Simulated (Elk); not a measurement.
# Which kernel shows the exciton? All-electron spectra of BaO (Fm-3m)

Can a cheap TDDFT kernel stand in for the Bethe-Salpeter equation in BaO (Fm-3m)?

Main program and level: Elk 11.2.3 (patched build); PBE with a scissors shift, linear response and BSE, all-electron APW+lo.

The database entry behind the starting cell differs from later determinations by our own check (about 0.7 % short), so it need not match the best structure at ambient conditions.

## 1. Starting point

Symmetry: Fm-3m, No. 225, cubic system. Conventional cell: a = 5.500 Å, b = 5.500 Å, c = 5.500 Å, α = 90.00°, β = 90.00°, γ = 90.00°. Nearest to Ba lie 6 O at 2.75 Å. Nearest to O lie 6 Ba at 2.75 Å. Farther neighbours and most contacts between anions are not listed.

Coordinates:

```cif
data_structure
_symmetry_space_group_name_H-M 'P 1'
_symmetry_Int_Tables_number 1
_cell_length_a 3.8891
_cell_length_b 3.8891
_cell_length_c 3.8891
_cell_angle_alpha 60.000
_cell_angle_beta 60.000
_cell_angle_gamma 60.000
_cell_volume 41.59
loop_
_atom_site_label
_atom_site_type_symbol
_atom_site_fract_x
_atom_site_fract_y
_atom_site_fract_z
_atom_site_occupancy
Ba1 Ba 0.00000 0.00000 0.00000 1
O2 O 0.50000 0.50000 0.50000 1
```

The cell and positions come from the Crystallography Open Database and are kept as given unless a step says otherwise. Spin-orbit coupling is left out unless a step names it.

## 2. Ground state

elk.in reads:

```
tasks
  0

xctype
  20

rgkmax
  8.5

gmaxvr
  18.0

lmaxapw
  10

lmaxo
  8

nxlo
  2

lorbcnd
  .true.

autolinengy
  .true.

tshift
  .false.

ngridk
  6 6 6

swidth
  0.0005

maxscl
  80

sppath
  './'

avec
  -0.0000000000 5.1967468427 5.1967468427
  5.1967468427 -0.0000000000 5.1967468427
  5.1967468427 5.1967468427 -0.0000000000

atoms
  2
  'Ba.in'
  1
  0.0000000000 0.0000000000 0.0000000000
  'O.in'
  1
  0.5000000000 0.5000000000 0.5000000000
```

Launch:

```console
OMP_NUM_THREADS=4 elk > log
```

Numbers of over 12 decimals in the logs are rounded to 6 here.

Output:

```text
┌─────────────────────────┐
│ Elk code version 11.2.3 │
└─────────────────────────┘

All units are atomic (Hartree, Bohr, etc.)

┌─────────────────────────────────────────────────┐
│ Ground-state run starting from atomic densities │
└─────────────────────────────────────────────────┘

Lattice vectors :
  -0.000000000       5.196746843       5.196746843
   5.196746843      -0.000000000       5.196746843
   5.196746843       5.196746843      -0.000000000

Reciprocal lattice vectors :
 -0.6045306321      0.6045306321      0.6045306321
  0.6045306321     -0.6045306321      0.6045306321
  0.6045306321      0.6045306321     -0.6045306321

Unit cell volume      :    280.6885379
Brillouin zone volume :   0.8837204943

Muffin-tin inner radius fraction :   0.1000000000E-01

Nuclei treated as point charges

Species : 1 (Ba)
 parameters loaded from : Ba.in
 name : barium
 nuclear charge    :   -56.00000000
 electronic charge :    56.00000000
 atomic mass :    250331.8071
 muffin-tin radius :    2.800000000
 number of radial points in muffin-tin :   1393
 inner part over the whole radius :   0.9950032293E-02
 number on inner part of muffin-tin    :    996
 approximate nuclear radius :   0.9171481901E-04
 number of mesh points to nuclear radius :    504
 atomic positions (lattice), magnetic fields (Cartesian) :
  1 :   0.00000000  0.00000000  0.00000000    0.00000000  0.00000000  0.00000000

Species : 2 (O)
 parameters loaded from : O.in
 name : oxygen
 nuclear charge    :   -8.000000000
 electronic charge :    8.000000000
 atomic mass :    29165.12205
 muffin-tin radius :    1.800000000
 number of radial points in muffin-tin :    593
 inner part over the whole radius :   0.9958443124E-02
 number on inner part of muffin-tin    :    408
 approximate nuclear radius :   0.5115538663E-04
 number of mesh points to nuclear radius :    173
 atomic positions (lattice), magnetic fields (Cartesian) :
  1 :   0.50000000  0.50000000  0.50000000    0.00000000  0.00000000  0.00000000

Total number of atoms per unit cell :    2
Total muffin-tin volume :    116.3813470
 ratio of muffin-tin to unit cell volume :   0.4146280711

Spin treatment :
 spin-unpolarised

Number of Bravais lattice symmetries :   48
Number of crystal symmetries         :   48
Crystal has inversion symmetry
Real symmetric eigensolver will be used

k-point grid :      6     6     6
k-point offset :    0.000000000       0.000000000       0.000000000
k-point set is reduced with full crystal symmetry group
Total number of k-points :       16

Muffin-tin radius times maximum |G+k| :    8.500000000
 using average radius
Maximum |G+k| for APW functions       :    3.695652174
Maximum (1/2)|G+k|²                   :    6.828922495
Maximum |G| for potential and density :    18.00000000
Constant for pseudocharge density :   13
 order of it for each species :   20  20
[...]
└─────────────────┘

Energies :
 Fermi                       :    -0.23409166428014E-01
 sum of occupied eigenvalues :     -5051.2759080101
 electron kinetic            :      8763.9266666475
 core electron kinetic       :      8481.9815309206
 Coulomb                     :     -16771.755863247
 Coulomb potential           :     -13538.230469656
 nuclear-nuclear             :     -752.77667816982
 electron-nuclear            :     -18511.822637228
 Hartree                     :      2492.8434521504
 Madelung                    :     -10002.640628419
 xc potential                :     -276.97210500154
 exchange                    :     -204.00209550276
 correlation                 :     -3.325105
 electron entropic           :    -0.10222345026335E-11
 total energy                :     -8215.1563973919

Difference between fixed linearisation and Fermi energies (dlefe) :  -0.1575903702

Density of states at Fermi energy :   0.1998909640E-06
 (states/Hartree/unit cell)

Estimated indirect band gap :   0.1818435389
 from k-point 13 to k-point 13
Estimated direct band gap   :   0.1818435389
 at k-point 13

Charges :
 core                        :    38.00000000
 valence                     :    26.00000000
 interstitial                :    2.248298785
 muffin-tins (core leakage)
  species : 1 (Ba)
   atom 1                    :    53.47451175     (  0.5229381763E-05)
  species : 2 (O)
   atom 1                    :    8.277189466     ( -0.2729629998E-06)
 total in muffin-tins        :    61.75170121
 total calculated charge     :    63.99988239
 total charge                :    64.00000000
 error                       :   0.1176126955E-03

[... loops left out ...]

┌──────────────────┐
│ Loop number : 18 │
└──────────────────┘

Energies :
 Fermi                       :     0.258169
 sum of occupied eigenvalues :     -5041.1387225947
 electron kinetic            :      8763.4533105471
 core electron kinetic       :      8481.7035263997
 Coulomb                     :     -16771.189446533
 Coulomb potential           :     -13534.440443127
 nuclear-nuclear             :     -752.77667816982
 electron-nuclear            :     -18513.942260956
 Hartree                     :      2495.5294925929
 Madelung                    :     -10003.969224970
 xc potential                :     -270.15159001469
 exchange                    :     -203.67203529859
 correlation                 :     -3.331514
 electron entropic           :    -0.10217539523811E-11
 total energy                :     -8214.7396848194

Difference between fixed linearisation and Fermi energies (dlefe) :  -0.2089335790

Density of states at Fermi energy :   0.1998960063E-06
 (states/Hartree/unit cell)

Estimated indirect band gap :   0.7270256671E-01
 from k-point 13 to k-point 13
Estimated direct band gap   :   0.7270256671E-01
 at k-point 13

Charges :
 core                        :    38.00000000
 valence                     :    26.00000000
 interstitial                :    2.599456225
 muffin-tins (core leakage)
  species : 1 (Ba)
   atom 1                    :    53.78531488     (  0.5107885002E-05)
  species : 2 (O)
   atom 1                    :    7.615228898     ( -0.2725778225E-06)
 total in muffin-tins        :    61.40054377
 total calculated charge     :    63.99991385
 total charge                :    64.00000000
 error                       :   0.8615371374E-04

┌──────────────────────────────┐
│ Self-consistent loop stopped │
└──────────────────────────────┘

Wrote STATE.OUT
```

Elapsed: 11 s, on 4 threads of Arm Neoverse V2, shared host; peak memory 0.18 GiB.

Gap 1.98 eV, least direct gap 1.98 eV on this mesh.

## 3. TB09 potential

The TB09 potential is fitted to give wider gaps than a GGA at the cost of a density functional; the difference of the two least direct gaps sets the scissors shift.

Edit elk.in of step 2 so:

```diff
@@ -4,3 +4,3 @@
 xctype
-  20
+  100 208 12
 
@@ -18,9 +18,3 @@
 
-nxlo
-  2
-
 lorbcnd
-  .true.
-
-autolinengy
   .true.
@@ -37,3 +31,12 @@
 maxscl
-  80
+  35
+
+mixtype
+  3
+
+epspot
+  1.e-5
+
+epsengy
+  1.0
```

Launch:

```console
OMP_NUM_THREADS=4 elk > log
```

Output:

```text
┌─────────────────────────┐
│ Elk code version 11.2.3 │
└─────────────────────────┘

All units are atomic (Hartree, Bohr, etc.)

┌─────────────────────────────────────────────────┐
│ Ground-state run starting from atomic densities │
└─────────────────────────────────────────────────┘

Lattice vectors :
  -0.000000000       5.196746843       5.196746843
   5.196746843      -0.000000000       5.196746843
   5.196746843       5.196746843      -0.000000000

Reciprocal lattice vectors :
 -0.6045306321      0.6045306321      0.6045306321
[...]
valence                     :    26.00000000
 interstitial                :    2.415894087
 muffin-tins (core leakage)
  species : 1 (Ba)
   atom 1                    :    53.80966762     (  0.4621770081E-05)
  species : 2 (O)
   atom 1                    :    7.774438295     ( -0.2742659420E-06)
 total in muffin-tins        :    61.58410591
 total calculated charge     :    63.99989871
 total charge                :    64.00000000
 error                       :   0.1012927349E-03

Tran-Blaha '09 constant c :    1.357005772

┌──────────────────────────────┐
│ Self-consistent loop stopped │
└──────────────────────────────┘

Wrote STATE.OUT
[key lines of the parts left out:]
total energy                :     -8007.4171617834
```

Run time: 42 s. Hardware: 4 threads; peak memory 0.22 GiB.

Gap 3.25 eV, least direct gap 3.25 eV on this mesh. The potential's own target was not met, but the gap had settled. The shift taken is 1.271 eV.

## 4. Shifted mesh for spectra

Spectra converge faster on a mesh shifted off the symmetry points, so the states are solved again there.

Edit elk.in of step 3 so:

```diff
@@ -4,3 +4,3 @@
 xctype
-  100 208 12
+  20
 
@@ -18,3 +18,9 @@
 
+nxlo
+  2
+
 lorbcnd
+  .true.
+
+autolinengy
   .true.
@@ -25,3 +31,3 @@
 ngridk
-  6 6 6
+  4 4 4
 
@@ -31,12 +37,9 @@
 maxscl
-  35
+  80
 
-mixtype
-  3
+vkloff
+  0.05 0.15 0.25
 
-epspot
-  1.e-5
-
-epsengy
-  1.0
+nempty
+  10
```

Launch:

```console
OMP_NUM_THREADS=4 elk > log
```

Output:

```text
┌─────────────────────────┐
│ Elk code version 11.2.3 │
└─────────────────────────┘

All units are atomic (Hartree, Bohr, etc.)

┌─────────────────────────────────────────────────┐
│ Ground-state run starting from atomic densities │
└─────────────────────────────────────────────────┘

Lattice vectors :
  -0.000000000       5.196746843       5.196746843
   5.196746843      -0.000000000       5.196746843
   5.196746843       5.196746843      -0.000000000

Reciprocal lattice vectors :
 -0.6045306321      0.6045306321      0.6045306321
[...]
Charges :
 core                        :    38.00000000
 valence                     :    26.00000000
 interstitial                :    2.599222102
 muffin-tins (core leakage)
  species : 1 (Ba)
   atom 1                    :    53.78526980     (  0.5107978204E-05)
  species : 2 (O)
   atom 1                    :    7.615508096     ( -0.2725773509E-06)
 total in muffin-tins        :    61.40077790
 total calculated charge     :    63.99992161
 total charge                :    64.00000000
 error                       :   0.7839035931E-04

┌──────────────────────────────┐
│ Self-consistent loop stopped │
└──────────────────────────────┘

Wrote STATE.OUT
[key lines of the parts left out:]
total energy                :     -8214.7396468704
```

Elapsed: 26 s, on 4 threads; peak memory 0.2 GiB.

Gap 2.04 eV, least direct gap 2.11 eV on this mesh.

## 5. Independent particles

The simplest spectrum: a sum over transitions, no local fields.

Edit elk.in of step 4 so:

```diff
@@ -1,3 +1,4 @@
 tasks
-  0
+  120
+  121
 
@@ -33,8 +34,2 @@
 
-swidth
-  0.0005
-
-maxscl
-  80
-
 vkloff
@@ -44,2 +39,20 @@
   10
+
+swidth
+  0.00551
+
+scissor
+  0.04670
+
+gmaxrf
+  2.5
+
+wplot
+  244 100 0
+  0.0 0.4501
+
+optcomp
+  1 1
+  2 2
+  3 3
```

Launch:

```console
OMP_NUM_THREADS=4 elk > log
```

Output:

```text
┌─────────────────────────────────┐
│ Elk code version 11.2.3 started │
└─────────────────────────────────┘

Info(readinput): the functional depends on the density's gradient
 muffin-tin radial points multiplied by    2.00000
 (not where nrmtscf is given)

┌────────────────────┐
│ Current task : 120 │
└────────────────────┘

Info(genpmat): 1 of 64 k-points
Info(genpmat): 2 of 64 k-points
[... further progress lines ...]

Info(writepmat):
 momentum matrix elements written to file PMAT.OUT

┌────────────────────┐
│ Current task : 121 │
└────────────────────┘
Info(dielectric): 1 of 64 k-points
Info(dielectric): 2 of 64 k-points
[... further progress lines ...]

Info(dielectric):
 dielectric tensor written to EPSILON_ij.OUT
 optical conductivity written to SIGMA_ij.OUT
 for components
  i = 1, j = 1
  i = 2, j = 2
  i = 3, j = 3

┌──────────────────┐
│ Elk code stopped │
└──────────────────┘
```

Wall time 2 s (4 threads); peak memory 0.12 GiB.

ε(0) = 3.93, tallest peak 6.86 at 9.14 eV.

## 6. RPA with local fields

Local fields come in through the Hartree kernel.

Edit elk.in of step 5 so:

```diff
@@ -1,4 +1,3 @@
 tasks
-  120
-  121
+  320
 
@@ -47,3 +46,3 @@
 gmaxrf
-  2.5
+  1.5
 
@@ -57,2 +56,5 @@
   3 3
+
+fxctype
+  1
```

Launch:

```console
OMP_NUM_THREADS=4 elk > log
```

Output:

```text
┌─────────────────────────────────┐
│ Elk code version 11.2.3 started │
└─────────────────────────────────┘

Info(readinput): the functional depends on the density's gradient
 muffin-tin radial points multiplied by    2.00000
 (not where nrmtscf is given)

┌────────────────────┐
│ Current task : 320 │
└────────────────────┘
Info(tddftlr): 1 of 64 k-points
Info(tddftlr): 2 of 64 k-points
[... further progress lines ...]

Info(tddftlr):
 Dielectric tensor written to EPSILON_TDDFT_ij.OUT
 Inverse written to EPSINV_TDDFT_ij.OUT
 Macroscopic part written to EPSM_TDDFT_ij.OUT
 for components
  i = 1, j = 1
  i = 2, j = 2
  i = 3, j = 3

 Faraday angle parameters Δδ and Δβ written to FARADAY.OUT
 MOKE Kerr angle written to KERR_TDDFT.OUT
 Magnetic linear dichroism (MLD) spectrum written to MLD.OUT

 Note that the q-vector is zero and therefore the head of the
 tensor is a 3 × 3 matrix and the wings are 3 × ngrf matrices

┌──────────────────┐
│ Elk code stopped │
└──────────────────┘
```

The job ended after 4.8 s (4 threads; peak memory 0.13 GiB).

ε(0) = 3.61, tallest peak 6.51 at 9.14 eV.

## 7. Bootstrap kernel

The bootstrap kernel is long-ranged and tied to the screening, and can bind an exciton.

Edit elk.in of step 6 so:

```diff
@@ -58,3 +58,3 @@
 fxctype
-  1
+  210
```

Launch:

```console
OMP_NUM_THREADS=4 elk > log
```

Output:

```text
┌─────────────────────────────────┐
│ Elk code version 11.2.3 started │
└─────────────────────────────────┘

Info(readinput): the functional depends on the density's gradient
 muffin-tin radial points multiplied by    2.00000
 (not where nrmtscf is given)

┌────────────────────┐
│ Current task : 320 │
└────────────────────┘
Info(tddftlr): 1 of 64 k-points
Info(tddftlr): 2 of 64 k-points
[... further progress lines ...]
Info(tddftlr): done 10 bootstrap iterations
 head of matrix v⁻¹⸍² f_xc v⁻¹⸍² :   0.2045068527
  multiplied by -4π gives α :   -2.569908904

Info(tddftlr):
 Dielectric tensor written to EPSILON_TDDFT_ij.OUT
 Inverse written to EPSINV_TDDFT_ij.OUT
 Macroscopic part written to EPSM_TDDFT_ij.OUT
 for components
  i = 1, j = 1
  i = 2, j = 2
  i = 3, j = 3

 Faraday angle parameters Δδ and Δβ written to FARADAY.OUT
 MOKE Kerr angle written to KERR_TDDFT.OUT
 Magnetic linear dichroism (MLD) spectrum written to MLD.OUT

 Note that the q-vector is zero and therefore the head of the
 tensor is a 3 × 3 matrix and the wings are 3 × ngrf matrices

┌──────────────────┐
│ Elk code stopped │
└──────────────────┘
```

The job ended after 4.8 s (4 threads; peak memory 0.13 GiB; 17 s of CPU time).

ε(0) = 4.22, tallest peak 8.19 at 7.28 eV.

## 8. Adiabatic LDA kernel

A local kernel lacks the 1/q² term that binds excitons in a solid.

Edit elk.in of step 7 so:

```diff
@@ -58,3 +58,3 @@
 fxctype
-  210
+  3
```

Launch:

```console
OMP_NUM_THREADS=4 elk > log
```

Output:

```text
┌─────────────────────────────────┐
│ Elk code version 11.2.3 started │
└─────────────────────────────────┘

Info(readinput): the functional depends on the density's gradient
 muffin-tin radial points multiplied by    2.00000
 (not where nrmtscf is given)

┌────────────────────┐
│ Current task : 320 │
└────────────────────┘
Info(tddftlr): 1 of 64 k-points
Info(tddftlr): 2 of 64 k-points
[... further progress lines ...]

Info(tddftlr):
 Dielectric tensor written to EPSILON_TDDFT_ij.OUT
 Inverse written to EPSINV_TDDFT_ij.OUT
 Macroscopic part written to EPSM_TDDFT_ij.OUT
 for components
  i = 1, j = 1
  i = 2, j = 2
  i = 3, j = 3

 Faraday angle parameters Δδ and Δβ written to FARADAY.OUT
 MOKE Kerr angle written to KERR_TDDFT.OUT
 Magnetic linear dichroism (MLD) spectrum written to MLD.OUT

 Note that the q-vector is zero and therefore the head of the
 tensor is a 3 × 3 matrix and the wings are 3 × ngrf matrices

┌──────────────────┐
│ Elk code stopped │
└──────────────────┘
```

Wall time 6.1 s (4 threads); peak memory 0.13 GiB; 18 s of CPU time.

ε(0) = 3.76, tallest peak 6.75 at 9.14 eV.

## 9. Inverse dielectric matrix

The static inverse dielectric matrix screens the electron-hole attraction in the next steps.

Edit elk.in of step 8 so:

```diff
@@ -1,3 +1,3 @@
 tasks
-  320
+  180
 
@@ -46,3 +46,3 @@
 gmaxrf
-  1.5
+  2.5
 
@@ -56,5 +56,2 @@
   3 3
-
-fxctype
-  3
```

Launch:

```console
OMP_NUM_THREADS=4 elk > log
```

Output:

```text
┌─────────────────────────────────┐
│ Elk code version 11.2.3 started │
└─────────────────────────────────┘

Info(readinput): the functional depends on the density's gradient
 muffin-tin radial points multiplied by    2.00000
 (not where nrmtscf is given)

┌────────────────────┐
│ Current task : 180 │
└────────────────────┘

Info(epsinv): 1 of 8 q-points
Info(epsinv): 2 of 8 q-points
[... further progress lines ...]

Info(writeepsinv):
 inverse RPA dielectric function, ϵ⁻¹(G,G',q,w), written to EPSINV.OUT

┌──────────────────┐
│ Elk code stopped │
└──────────────────┘
```

It took 57 s on 4 threads; peak memory 0.13 GiB.

## 10. BSE

Light makes an electron and a hole together. The Bethe-Salpeter equation adds their screened attraction and their exchange, in a window of bands around the gap.

Edit elk.in of step 9 so:

```diff
@@ -1,3 +1,5 @@
 tasks
-  180
+  185
+  186
+  187
 
@@ -57,2 +59,8 @@
 
+nvbse
+  3
+
+ncbse
+  3
+
 sppath
```

Launch:

```console
OMP_NUM_THREADS=4 elk > log
```

Output:

```text
┌─────────────────────────────────┐
│ Elk code version 11.2.3 started │
└─────────────────────────────────┘

Info(readinput): the functional depends on the density's gradient
 muffin-tin radial points multiplied by    2.00000
 (not where nrmtscf is given)

┌────────────────────┐
│ Current task : 185 │
└────────────────────┘

Info(writehmlbse): setting up BSE Hamiltonian matrix
Info(hmlxbse): 1 of 64 k-points
Info(hmlxbse): 2 of 64 k-points
[... further progress lines ...]

Info(writehmlbse): BSE Hamiltonian matrix written to HMLBSE.OUT

┌────────────────────┐
│ Current task : 186 │
└────────────────────┘
Info(writeevbse): diagonalising the BSE Hamiltonian matrix

Info(writeevbse):
 BSE eigenvectors and eigenvalues written to EVBSE.OUT
 BSE eigenvalues written to EIGVAL_BSE.OUT

┌────────────────────┐
│ Current task : 187 │
└────────────────────┘

Info(dielectric_bse):
 dielectric tensor written to EPSILON_BSE_ij.OUT
 for components
  i = 1, j = 1
  i = 2, j = 2
  i = 3, j = 3

┌──────────────────┐
│ Elk code stopped │
└──────────────────┘
```

Elapsed: 35 s, on 4 threads; peak memory 0.16 GiB.

ε(0) = 2.69, tallest peak 6.20 at 6.37 eV; lowest state 2.630 eV.

The ε₂, BSE has structure finer than the step of the table below, so its rows give means over 0.25 eV, whole bins alone (the curve runs from 0 to 12.2 eV). Peaks (eV: height): 2.911: 2.23, 4.919: 2.66, 6.375: 6.20, 7.831: 3.75.

Broadening 0.15 eV; scissors 1.27 eV from TB09; shifted mesh; transition window only; mean of xx, yy and zz. Limits: finite bands, cutoff and mesh; coarse k mesh; exciton not shown settled in the k mesh. ε₂, BSE against photon energy; means over each step:

| photon energy (eV) | ε₂, BSE |
| --- | --- |
| 0.25 | 0.00568 |
| 0.50 | 0.0117 |
| 0.75 | 0.0184 |
| 1.00 | 0.0263 |
| 1.25 | 0.0363 |
| 1.50 | 0.0498 |
| 1.75 | 0.0702 |
| 2.00 | 0.105 |
| 2.25 | 0.180 |
| 2.50 | 0.414 |
| 2.75 | 1.44 |
| 3.00 | 1.70 |
| 3.25 | 0.653 |
| 3.50 | 0.707 |
| 3.75 | 1.15 |
| 4.00 | 1.82 |
| 4.25 | 1.62 |
| 4.50 | 1.30 |
| 4.75 | 1.74 |
| 5.00 | 2.30 |
| 5.25 | 1.29 |
| 5.50 | 1.40 |
| 5.75 | 2.18 |
| 6.00 | 3.55 |
| 6.25 | 5.33 |
| 6.50 | 5.55 |
| 6.75 | 4.06 |
| 7.00 | 3.05 |
| 7.25 | 1.99 |
| 7.50 | 2.13 |
| 7.75 | 3.52 |
| 8.00 | 2.79 |
| 8.25 | 1.55 |
| 8.50 | 1.29 |
| 8.75 | 1.18 |
| 9.00 | 0.995 |
| 9.25 | 0.760 |
| 9.50 | 0.465 |
| 9.75 | 0.246 |
| 10.00 | 0.134 |
| 10.25 | 0.0888 |
| 10.50 | 0.0674 |
| 10.75 | 0.0542 |
| 11.00 | 0.0451 |
| 11.25 | 0.0383 |
| 11.50 | 0.0331 |
| 11.75 | 0.0289 |
| 12.00 | 0.0255 |

[end of part 1 of 2]

[Paths, hosts, dates, memory and timing lines, banners, echoed tables and standing remarks are left out of the program output.]

[Logs are printed without paths, hosts, clocks, repeated set-up lines and the standing remarks that a program may print on its own settings, such as how far it seeks lower states.]

[Runs of the session that timed out or met a known fault of the program may be left out.]

[Hosts, paths, dates, database ids (printed as entryN), source tags and the programs' standing remarks are cut or masked in the printed files.]
